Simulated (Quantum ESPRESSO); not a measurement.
## BaZrO3: pressure against volume, fitted and tested on a withheld row

System: BaZrO3, 1 Ba, 1 Zr and 3 O in the cell, space group Pm-3m. From the study “BaZrO3 (Pm-3m): how pressure shifts the optical phonon”.

Method: DFT PBE, scalar-relativistic, plane waves, GBRV ultrasoft pseudopotentials (Quantum ESPRESSO 7.5). Settings shared by all rows: cutoff 55 Ry, 6×6×6 k-mesh, fixed occupations, SCF threshold 1.00e-12 Ry.

Each row is one run; the cell is scaled evenly and the fractional positions agree within 0.0002.

Results; the value marked ? is withheld (times on 4 MPI ranks of Arm Neoverse V1, shared host):

```
volume (Å³/atom)  pressure (GPa)  time
          14.244           10.50  21 s
          14.699            4.76  23 s
          15.154           -0.12  22 s
          15.608               ?  22 s
          16.063           -7.78  21 s
```

**Question.** Choose a law, fit it, and give the withheld pressure (volume = 15.608 Å³/atom).

**Law.** The bulk modulus is B = −dP/d ln V, and it changes with volume, so the pressure is fitted as a parabola in u = ln(V/15.154). In symbols, P = c0 + c1 u + c2 u², with pressure in GPa.

**Fit.** Least squares on 4 rows gives c0 = -0.13274, c1 = -150.799 and c2 = 335.828.

| volume (Å³/atom) | u | computed | fit | computed − fit |
| --- | --- | --- | --- | --- |
| 14.244 | -0.061929 | 10.50 | 10.494 | 0.006 |
| 14.699 | -0.030485 | 4.76 | 4.776 | -0.016 |
| 15.154 | 0 | -0.12 | -0.133 | 0.013 |
| 16.063 | 0.058254 | -7.78 | -7.778 | -0.002 |

At V = 15.154, where u = 0, the slope gives B = −dP/d ln V = 151 GPa. The fit crosses zero pressure at u = -8.8e-4, V = 15.14 Å³/atom.

**Prediction.** At volume = 15.608 Å³/atom, u = 0.029519, so the law predicts -4.292 GPa. The computed value is -4.26 GPa, 0.032 above the prediction (0.7 % of it). The row lies between fitted rows, so this is an interpolation.

[Host names and launcher messages were left out of these logs when they were recorded.]

[Logs are printed without paths, hosts, clocks, repeated set-up lines and the standing remarks that a program may print on its own settings, such as how far it seeks lower states.]

[Hosts, paths, dates, database ids (printed as entryN), source tags and the programs' standing remarks are cut or masked in the printed files.]
